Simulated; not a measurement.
# WS2I2 (model structure) sheet: optical absorption

A sheet has no bulk dielectric constant, so the results for WS2I2 (model structure) are given per area. The cell was made here by substitution or stacking, whether or not such a phase is known.

Program: an electronic-structure code. Level of theory: DFT, PBE, plane-wave PAW, default files, scalar-relativistic, independent-particle optical response without local fields. Results are calculated unless marked as measured.

### 1. Set-up

The cell holds 5 atoms: 1 W, 2 I and 2 S. Its edges and angles: a = 4.208 Å, b = 4.384 Å, c = 35.802 Å, α = 90.0°, β = 90.0°, γ = 90.0°. All O replaced by S in a single layer of WI2O2. Vacuum lies along c. The height across the vacuum is the one that the program set for its solve, not the one typed.

### 2. Relaxation

The structure was built or cut out here, so it is relaxed before any spectrum is computed.

This step: DFT, PBE, plane-wave PAW, default files, scalar-relativistic, relaxation.

input.yaml

```yaml
crystal:
  lattice:
    - [4.20843091, 0.0, 0.0]
    - [0.0, 4.38413773, 0.0]
    - [0.0, 0.0, 21.34500075]
  atoms:
    - { symbol: W, position: [0.0, 0.0, 0.5] }
    - { symbol: I, position: [0.0, 0.0, 0.64057105] }
    - { symbol: I, position: [0.0, 0.0, 0.35942895] }
    - { symbol: S, position: [0.5, 0.0, 0.5] }
    - { symbol: S, position: [0.0, 0.5, 0.5] }
  periodic: [true, true, false]
kpoints:
  mp_grid: { grid: [6, 6, 1] }
scf:
  occupations: { method: fermi_dirac, width: 0.05 }
hamiltonian:
  xc: pbe
  pseudopotentials: { kind: paw }
output:
  forces: true
  stress: true
relax:
  f_tol: 0.02
  max_steps: 50
  cell: {}
```

The run is started by

```bash
dft run input.yaml --threads 4 --pin off --max-ram 8192MiB --backend cpu --events-out ev --progress --plain --runs-dir out
```

Numbers of over 12 decimals in the logs are rounded to 6 here.

What it wrote:

```text
Warning: crystal.periodic: the lattice vector that does not repeat stood 0.000° off the slab's normal, 21.345 Å along it as the deck builds it. The run solves the slab on a vector along the normal, 35.802 Å long, with every atom where it was (on the deck's vector they left 15.34 Å outside them, and the widest stretch free of ions among them is 3.00 Å). A fractional position that the run reports is one of the run's ce [...]
crystal.periodic: the lattice vector that does not repeat stood 0.000° off the slab's normal, 21.345 Å along it as the deck builds it. The run solves the slab on a vector along the normal, 35.802 Å long, with every atom where it was (on the deck's vector they left 15.34 Å outside them, and the widest stretch free of ions among them is 3.00 Å). A fractional position that the run reports is one of the run's cell, which [...]
Engine: dft, x86_64-unknown-linux-gnu
Pseudopotentials: kind: paw
Pseudopotential: W, paw, valence charge 14, recommended cutoff 420 eV (normal), W.paw
Pseudopotential: I, paw, valence charge 17, recommended cutoff 420 eV (normal), I.paw
Pseudopotential: S, paw, valence charge 6, recommended cutoff 420 eV (normal), S.paw
Functional definition: PBE
  parameter kappa = 0.804
  parameter beta = 0.066725
  exchange = pbe_x(kappa = kappa, mu = beta*pi^2/3)
  correlation = pbe_c(beta = beta)
Crystal: 5 atoms, lattice volume = 660.558 Å³
Basis set: ecut = 420 eV, 12855 PW (Γ), exchange–correlation on 60×60×480 points (8 copies of the dense FFT grid, shifted against one another)
Bands: 36, of which v1, the nominal top of the filled ones, is band 30 counted from 1 (29 counted from 0)
Symmetry: 8 space group operations
Space group: Pmmm (ITA 47), of the structure as read, at distance tolerance 8.7e-5 Å
k-points: 16 of 36
Non-local potential: W, projectors of the file, l = 0: 3, l = 1: 2, l = 2: 2, l = 3: 1
Non-local potential: I, projectors of the file, l = 0: 2, l = 1: 2, l = 2: 2, l = 3: 2
Non-local potential: S, projectors of the file, l = 0: 2, l = 1: 2, l = 2: 2
PAW form: soft (Blöchl's): semilocal exchange-correlation on the pseudo side does not see the compensation charge
PAW one-centre angular grid: W, 590 points (default); XC on 64 Gauss nodes
PAW one-centre angular grid: I, 590 points (default); XC on 64 Gauss nodes
PAW one-centre angular grid: S, 110 points (default); XC on 64 Gauss nodes
Initial density: superposition of atomic densities (neutral atoms: chi_scale 0, normalization atom), corrected by the library's trained network
Initial wavefunctions: pseudopotential atomic-orbital guess
Functional: x = pbe(κ = 0.804, μ = 0.219515), c = pbe(β = 0.066725)
SCF iter   1: F=—  HF=-27213.739707 eV  |F-HF|=—  |Δ(HF+E_count)|=         —  Δρ=2.77e-3  dr2=9.07e-2  ethr=1.77e-3  ⟨swp⟩=16.9  Hψ=3883  notcnv=0  defer=1
preconditioner: auto → LDOS  [metal: Δε(μ)=0.035 eV  Ē_g=8.060 eV  σ=0.050 eV  W_gap=0.17  n_scr=72 (ndim 8)  ℏωp=8.2 eV  f_vac=0.738  D(μ)=2.63/eV (n_scr^D=8)  β→1.0]
SCF iter   2: F=—  HF=-27213.734102 eV  |F-HF|=—  |Δ(HF+E_count)|=   5.61e-3  Δρ=1.61e-3  dr2=4.64e-2  ethr=1.51e-4  ⟨swp⟩=4.1  Hψ=1484  notcnv=0  defer=16
SCF iter   3: F=—  HF=-27213.728002 eV  |F-HF|=—  |Δ(HF+E_count)|=   6.10e-3  Δρ=2.94e-4  dr2=1.12e-3  ethr=7.73e-5  ⟨swp⟩=2.9  Hψ=1022  notcnv=0  defer=16
SCF iter   4: F=—  HF=-27213.727981 eV  |F-HF|=—  |Δ(HF+E_count)|=   2.08e-5  Δρ=9.60e-5  dr2=1.16e-4  ethr=1.87e-6  ⟨swp⟩=3.1  Hψ=1189  notcnv=0  defer=16
SCF iter   5: F=—  HF=-27213.727986 eV  |F-HF|=—  |Δ(HF+E_count)|=   4.11e-6  Δρ=3.15e-5  dr2=9.04e-6  ethr=1.93e-7  ⟨swp⟩=3.1  Hψ=1174  notcnv=0  defer=16
SCF iter   6: F=—  HF=-27213.727970 eV  |F-HF|=—  |Δ(HF+E_count)|=   1.60e-5  Δρ=7.96e-6  dr2=3.17e-7  ethr=1.51e-8  ⟨swp⟩=3.9  Hψ=1354  notcnv=0  defer=16
SCF iter   7: F=-27213.727971 eV  HF=-27213.727970 eV  |F-HF|=1.29e-7  |Δ(HF+E_count)|=   9.34e-7  Δρ=2.19e-6  dr2=3.61e-8  ethr=1.67e-10  ⟨swp⟩=7.2  Hψ=2684  notcnv=0
SCF 1 converged in 7 iterations: F = -27213.727971 eV  dr2 = 3.61e-8
  greatest PAW one-centre occupation: 1.000 electrons in one spin orbital (limit 2), on the W atom at site 0 (counted from 0), in its partial waves of l = 0
relax step   1: F+E_penalty+E_count = -27213.72797060 eV  Δ(F+E_penalty+E_count) = +0.000e0 eV  max|allowed force component| = 1.009e0 eV/Å  Δτ_max = 0.0000 Å  P = +14.342 N/m  Ω = 660.558 Å³  fix = [c, alpha, beta]  reactions: c +0.000 N/m  (7 SCF iters, dr2 threshold 1.00e-7 eV, accepted)
Crystal: 5 atoms, lattice volume = 711.844 Å³
Basis set: ecut = 420 eV, 14027 PW (Γ), exchange–correlation on 60×60×480 points (8 copies of the dense FFT grid, shifted against one another)
Initial density: handed on by an earlier stage of this run
Initial wavefunctions: those handed on with the density
iter 1 solved again at ethr=4.44e-4 eV; its pass at ethr=3.10e-3 eV (dr2=2.66e-1 eV) is discarded
SCF iter   1: F=—  HF=-27214.914238 eV  |F-HF|=—  |Δ(HF+E_count)|=         —  Δρ=4.87e-3  dr2=2.63e-1  ethr=4.44e-4  ⟨swp⟩=2.6  Hψ=4067  notcnv=0
preconditioner: auto → LDOS  [insulator: Δε(μ)=0.217 eV  Ē_g=7.923 eV  σ=0.050 eV  W_gap=0.77  n_scr=72 (ndim 8)  ℏωp=7.9 eV  f_vac=0.750  D(μ)=0.82/eV (n_scr^D=4)  ε∞_Penn≈2.0  β→1.0]
SCF iter   2: F=—  HF=-27214.920918 eV  |F-HF|=—  |Δ(HF+E_count)|=   6.68e-3  Δρ=4.94e-3  dr2=3.56e-1  ethr=4.38e-4  ⟨swp⟩=4.4  Hψ=1495  notcnv=0
SCF iter   3: F=—  HF=-27214.860558 eV  |F-HF|=—  |Δ(HF+E_count)|=   6.04e-2  Δρ=4.91e-4  dr2=2.42e-3  ethr=4.38e-4  ⟨swp⟩=3.8  Hψ=1226  notcnv=0  defer=13
SCF iter   4: F=—  HF=-27214.860355 eV  |F-HF|=—  |Δ(HF+E_count)|=   2.04e-4  Δρ=1.32e-4  dr2=6.11e-4  ethr=4.03e-6  ⟨swp⟩=4.0  Hψ=1389  notcnv=0  defer=13
SCF iter   5: F=—  HF=-27214.860305 eV  |F-HF|=—  |Δ(HF+E_count)|=   4.97e-5  Δρ=6.05e-5  dr2=4.95e-5  ethr=1.02e-6  ⟨swp⟩=2.7  Hψ=712  notcnv=0  defer=13
SCF iter   6: F=—  HF=-27214.860246 eV  |F-HF|=—  |Δ(HF+E_count)|=   5.93e-5  Δρ=1.86e-5  dr2=3.11e-6  ethr=8.25e-8  ⟨swp⟩=3.2  Hψ=1037  notcnv=0  defer=13
SCF iter   7: F=-27214.860247 eV  HF=-27214.860247 eV  |F-HF|=1.74e-7  |Δ(HF+E_count)|=   1.72e-6  Δρ=5.59e-6  dr2=2.98e-7  ethr=8.33e-10  ⟨swp⟩=7.1  Hψ=2686  notcnv=0
SCF 2 converged in 7 iterations: F = -27214.860247 eV  dr2 = 2.98e-7
relax step   2: F+E_penalty+E_count = -27214.86024749 eV  Δ(F+E_penalty+E_count) = -1.132e0 eV  max|allowed force component| = 5.805e-1 eV/Å  Δτ_max = 0.1296 Å  P = +5.552 N/m  Ω = 711.844 Å³  energy of the carried Pulay correction = -1.528e-3 eV  fix = [c, alpha, beta]  reactions: c +0.000 N/m  (7 SCF iters, dr2 threshold 5.00e-7 eV, accepted)
Crystal: 5 atoms, lattice volume = 748.446 Å³
Basis set: ecut = 420 eV, 14627 PW (Γ), exchange–correlation on 60×60×480 points (8 copies of the dense FFT grid, shifted against one another)
iter 1 solved again at ethr=2.05e-4 eV; its pass at ethr=3.10e-3 eV (dr2=1.23e-1 eV) is discarded
SCF iter   1: F=—  HF=-27215.151164 eV  |F-HF|=—  |Δ(HF+E_count)|=         —  Δρ=3.78e-3  dr2=1.23e-1  ethr=2.05e-4  ⟨swp⟩=3.2  Hψ=4194  notcnv=0
preconditioner: auto → LDOS  [insulator: Δε(μ)=0.220 eV  Ē_g=7.826 eV  σ=0.050 eV  W_gap=0.80  n_scr=72 (ndim 8)  ℏωp=7.7 eV  f_vac=0.760  D(μ)=0.72/eV (n_scr^D=4)  ε∞_Penn≈2.0  β→1.0]
SCF iter   2: F=—  HF=-27215.156588 eV  |F-HF|=—  |Δ(HF+E_count)|=   5.42e-3  Δρ=2.79e-3  dr2=1.28e-1  ethr=2.05e-4  ⟨swp⟩=4.4  Hψ=1298  notcnv=0
SCF iter   3: F=—  HF=-27215.127345 eV  |F-HF|=—  |Δ(HF+E_count)|=   2.92e-2  Δρ=5.97e-4  dr2=9.04e-3  ethr=2.05e-4  ⟨swp⟩=4.1  Hψ=1413  notcnv=0  defer=5
SCF iter   4: F=—  HF=-27215.125685 eV  |F-HF|=—  |Δ(HF+E_count)|=   1.66e-3  Δρ=2.60e-4  dr2=1.48e-3  ethr=1.51e-5  ⟨swp⟩=3.9  Hψ=1388  notcnv=0  defer=5
SCF iter   5: F=—  HF=-27215.125536 eV  |F-HF|=—  |Δ(HF+E_count)|=   1.48e-4  Δρ=6.56e-5  dr2=2.13e-5  ethr=2.47e-6  ⟨swp⟩=1.9  Hψ=692  notcnv=0  defer=5
SCF iter   6: F=—  HF=-27215.125455 eV  |F-HF|=—  |Δ(HF+E_count)|=   8.17e-5  Δρ=2.16e-5  dr2=3.22e-6  ethr=3.56e-8  ⟨swp⟩=4.2  Hψ=1497  notcnv=0  defer=5
SCF iter   7: F=-27215.125458 eV  HF=-27215.125458 eV  |F-HF|=7.25e-7  |Δ(HF+E_count)|=   2.81e-6  Δρ=6.54e-6  dr2=2.04e-7  ethr=8.33e-10  ⟨swp⟩=6.9  Hψ=2565  notcnv=0
SCF 3 converged in 7 iterations: F = -27215.125458 eV  dr2 = 2.04e-7
relax step   3: F+E_penalty+E_count = -27215.12545830 eV  Δ(F+E_penalty+E_count) = -2.652e-1 eV  max|allowed force component| = 4.944e-1 eV/Å  Δτ_max = 0.1548 Å  P = +1.715 N/m  Ω = 748.446 Å³  energy of the carried Pulay correction = -2.551e-3 eV  fix = [c, alpha, beta]  reactions: c +0.000 N/m  (7 SCF iters, dr2 threshold 5.00e-7 eV, accepted)
[...]
relax step   4: F+E_penalty+E_count = -27215.17076988 eV  Δ(F+E_penalty+E_count) = -4.531e-2 eV  max|allowed force component| = 2.295e-2 eV/Å  Δτ_max = 0.0420 Å  P = -0.393 N/m  Ω = 768.731 Å³  energy of the carried Pulay correction = -3.096e-3 eV  fix = [c, alpha, beta]  reactions: c -0.000 N/m  (7 SCF iters, dr2 threshold 5.00e-7 eV, accepted)
[...]
relax step   5: F+E_penalty+E_count = -27215.17327204 eV  Δ(F+E_penalty+E_count) = -2.502e-3 eV  max|allowed force component| = 4.102e-4 eV/Å  Δτ_max = 0.0046 Å  P = -0.035 N/m  Ω = 764.408 Å³  energy of the carried Pulay correction = -2.981e-3 eV  fix = [c, alpha, beta]  reactions: c -0.000 N/m  (6 SCF iters, dr2 threshold 4.12e-7 eV, accepted)
[...]
relax step   6: F+E_penalty+E_count = -27215.17363359 eV  Δ(F+E_penalty+E_count) = -3.615e-4 eV  max|allowed force component| = 3.476e-4 eV/Å  Δτ_max = 0.0001 Å  P = -0.002 N/m  Ω = 764.003 Å³  energy of the carried Pulay correction = -2.970e-3 eV  fix = [c, alpha, beta]  reactions: c -0.000 N/m  (6 SCF iters, dr2 threshold 3.51e-8 eV, accepted)
Basis set: ecut = 420 eV, 14903 PW (Γ), exchange–correlation on 64×64×480 points (8 copies of the dense FFT grid, shifted against one another)
Initial wavefunctions: pseudopotential atomic-orbital guess (no wavefunctions were taken with the density)
iter 1 solved again at ethr=1.39e-6 eV; its pass at ethr=3.10e-3 eV (dr2=8.35e-4 eV) is discarded
SCF iter   1: F=—  HF=-27215.125433 eV  |F-HF|=—  |Δ(HF+E_count)|=         —  Δρ=5.55e-4  dr2=1.68e-4  ethr=1.39e-6  ⟨swp⟩=5.2  Hψ=5482  notcnv=0
preconditioner: auto → LDOS  [insulator: Δε(μ)=0.190 eV  Ē_g=7.623 eV  σ=0.050 eV  W_gap=0.74  n_scr=72 (ndim 8)  ℏωp=7.6 eV  f_vac=0.758  D(μ)=1.23/eV (n_scr^D=6)  ε∞_Penn≈2.0  β→1.0]
SCF iter   2: F=—  HF=-27215.177068 eV  |F-HF|=—  |Δ(HF+E_count)|=   5.16e-2  Δρ=1.06e-4  dr2=2.84e-4  ethr=2.81e-7  ⟨swp⟩=5.4  Hψ=1713  notcnv=0
SCF iter   3: F=—  HF=-27215.175377 eV  |F-HF|=—  |Δ(HF+E_count)|=   1.69e-3  Δρ=7.50e-5  dr2=2.96e-5  ethr=2.81e-7  ⟨swp⟩=2.6  Hψ=922  notcnv=0
SCF iter   4: F=—  HF=-27215.176951 eV  |F-HF|=—  |Δ(HF+E_count)|=   1.57e-3  Δρ=2.45e-5  dr2=6.50e-6  ethr=4.94e-8  ⟨swp⟩=3.2  Hψ=1136  notcnv=0
SCF iter   5: F=—  HF=-27215.177086 eV  |F-HF|=—  |Δ(HF+E_count)|=   1.36e-4  Δρ=1.27e-5  dr2=3.90e-6  ethr=1.08e-8  ⟨swp⟩=3.8  Hψ=1348  notcnv=0
SCF iter   6: F=—  HF=-27215.177196 eV  |F-HF|=—  |Δ(HF+E_count)|=   1.10e-4  Δρ=3.58e-6  dr2=5.33e-7  ethr=6.50e-9  ⟨swp⟩=1.9  Hψ=693  notcnv=0
SCF iter   7: F=—  HF=-27215.177197 eV  |F-HF|=—  |Δ(HF+E_count)|=   8.11e-7  Δρ=1.23e-6  dr2=2.37e-8  ethr=8.88e-10  ⟨swp⟩=2.9  Hψ=850  notcnv=0
SCF iter   8: F=—  HF=-27215.177198 eV  |F-HF|=—  |Δ(HF+E_count)|=   2.75e-7  Δρ=2.89e-7  dr2=8.66e-10  ethr=3.96e-11  ⟨swp⟩=3.1  Hψ=1152  notcnv=0
SCF iter   9: F=—  HF=-27215.177198 eV  |F-HF|=—  |Δ(HF+E_count)|=   3.67e-8  Δρ=6.46e-8  dr2=3.33e-11  ethr=1.44e-12  ⟨swp⟩=3.1  Hψ=1280  notcnv=0
SCF iter  10: F=-27215.177198 eV  HF=-27215.177198 eV  |F-HF|=2.22e-10  |Δ(HF+E_count)|=  8.99e-10  Δρ=1.33e-8  dr2=1.86e-12  ethr=1.00e-12  ⟨swp⟩=9.8  Hψ=3517  notcnv=0
SCF 7 converged in 10 iterations: F = -27215.177198 eV  dr2 = 1.86e-12
relax step   7: F+E_penalty+E_count = -27215.17719756 eV  Δ(F+E_penalty+E_count) = -3.564e-3 eV  max|allowed force component| = 1.303e-4 eV/Å  Δτ_max = 0.0000 Å  P = +0.020 N/m  Ω = 764.003 Å³  fix = [c, alpha, beta]  reactions: c -0.000 N/m  stress off target by 4.17e-2 N/m on what of the cell is left free  SCF on the basis re-selected at this cell (its energy is not comparable with the rows above)  (10 SCF iters)
basis re-selected at this cell: Δ(F+E_penalty+E_count) = -3.564e-3 eV, ΔP = +0.022 N/m vs the last step (what re-selecting the basis moved, of the pressure what is left beyond the Pulay correction that the steps carried, after the strain that the cell walked since its last selection, with what the two solves' SCF thresholds leave and, on support functions, any second-order correction that the steps lacked; it is no measure of the basis error at this ecutwfc). The dense FFT grid was sized anew with the basis: this SCF ran on 32×32×240 points, the steps before it on 30×30×240, so part of this shift can come from that change (see relax.cell in the input reference). [rest of the remark cut]
SCF converged after 10 iterations
Free energy (F): -27215.177198 eV
Harris-Foulkes:  -27215.177198 eV  (|F-HF|=2.22e-10)
Internal energy: -27215.165290 eV  (E = F + TS)
E sigma→0 (E₀):  -27215.171244 eV
Entropy (-TS):   -0.011907 eV (-2.381 meV/atom)
Fermi energy:    -5.672158 eV
--- Per-component energies (eV) ---
  E_band       = -1774.994078
  E_kinetic    = 1036.420416
  E_local      = -105795.309905  (includes V_loc(G=0)·N_el)
  E_nonlocal   = -125.633705
  E_hartree    = 52370.303108
  E_xc         = -713.178050
  E_vxc        = -665.117735  (∫ρ·V_xc dr)
  E_paw        = -19394.273110  (= ΣΔE_a)
  E_vpaw       = -965.959307  (= ΣTr[D̂ρ^β])
  E_aug_tail   = -0.000081  (compensation charges beyond the density's cutoff)
  E_ewald      = 45406.506036
  E_smearing   = -0.011907  (= −TS)
  E_closure    = 0.000000  (closes the sum)
  Σ components = -27215.177198   (vs F -27215.177198, Δ=0.00e0)
--- Forces (eV/Å), atoms counted from 1 ---
  atom   1  W      0.00000000     0.00000000     0.00000000
  atom   2  I      0.00000000     0.00000000     0.00013034
  atom   3  I      0.00000000     0.00000000    -0.00013034
  atom   4  S      0.00000000     0.00000000     0.00000000
  atom   5  S      0.00000000     0.00000000     0.00000000
  max |Σ_I F_I| component: 7.89e-31 eV/Å
--- 2D stress c σ (N/m, compression-positive) ---
        0.041683      -0.000000      -0.000000
       -0.000000      -0.001724       0.000000
       -0.000000       0.000000      -0.000000
  P = ½ c Tr σ = 0.0200 N/m
--- Relaxed structure (6 steps of the walk, 6 accepted, 1 SCFs on fresh bases) ---
  F+E_penalty+E_count = -27215.17719756 eV   max|allowed force component| = 1.303e-4 eV/Å   (the final SCF, on the basis selected at the relaxed cell)
  cell:  # Å, volume = 764.0033 Å³
    - [4.618420, 0, 0]
    - [0, 4.620565, 0]
    - [0, 0, 35.801957]
  atoms:
    - { symbol: W, position: [0, 0, 0.298098] }
    - { symbol: I, position: [0, 0, 0.375268] }
    - { symbol: I, position: [0, 0, 0.220928] }
    - { symbol: S, position: [0.5, 0, 0.298098] }
    - { symbol: S, position: [0, 0.500000, 0.298098] }
```

Wall time 43 s (4 threads of Intel Xeon Platinum 8488C (Sapphire Rapids), shared host); peak memory 1.3 GiB; 2.6 min of CPU time.

With the open boundary the program solves in a cell lengthened to 35.8 Å along the normal; volumes below are of that cell.

The steps of the relaxation:

```csv
step,energy less that of the first step (eV),largest force component (eV/Å),volume (Å³)
1,0.0000,1.0093,660.56
2,-1.1323,0.5805,711.84
3,-1.3975,0.4944,748.45
4,-1.4428,0.0229,768.73
5,-1.4453,0.0004,764.41
6,-1.4457,0.0003,764.00
7*,-1.4492,0.0001,764.00
```

Relaxation steps marked * repeat the geometry before them on a plane-wave basis chosen anew for their cell, so energy and pressure can jump there.

Forces are held to the 8 operations that the run works with; a distortion that breaks them can't arise in this run.

```csv
cell as run,before,after,change
a (Å),4.208,4.618,+9.7 %
b (Å),4.384,4.621,+5.4 %
```

The atoms that moved most (Å, along periodic axes as changes of fractional coordinates times the final cell, across vacuum about the mean position):

```csv
atom,dx,dy,dz,length
I2,0.000,0.000,-0.238,0.238
I3,0.000,0.000,0.238,0.238
```

Final coordinates:

```xyz
5
Lattice="4.6184 0.0000 0.0000 0.0000 4.6206 0.0000 0.0000 0.0000 35.8020" Properties=species:S:1:pos:R:3
W     0.0000    0.0000   10.6725
I     0.0000    0.0000   13.4353
I     0.0000    0.0000    7.9097
S     2.3092    0.0000   10.6725
S     0.0000    2.3103   10.6725
```

The relaxation ends with a largest force component of 1.3e-4 eV/Å.

(Part 1 of 2 ends here.)

[Logs are printed without paths, hosts, clocks, repeated set-up lines and the standing remarks that a program may print on its own settings, such as how far it seeks lower states.]

[Hosts, paths, dates, database ids (printed as entryN), source tags and the programs' standing remarks are cut or masked in the printed files.]
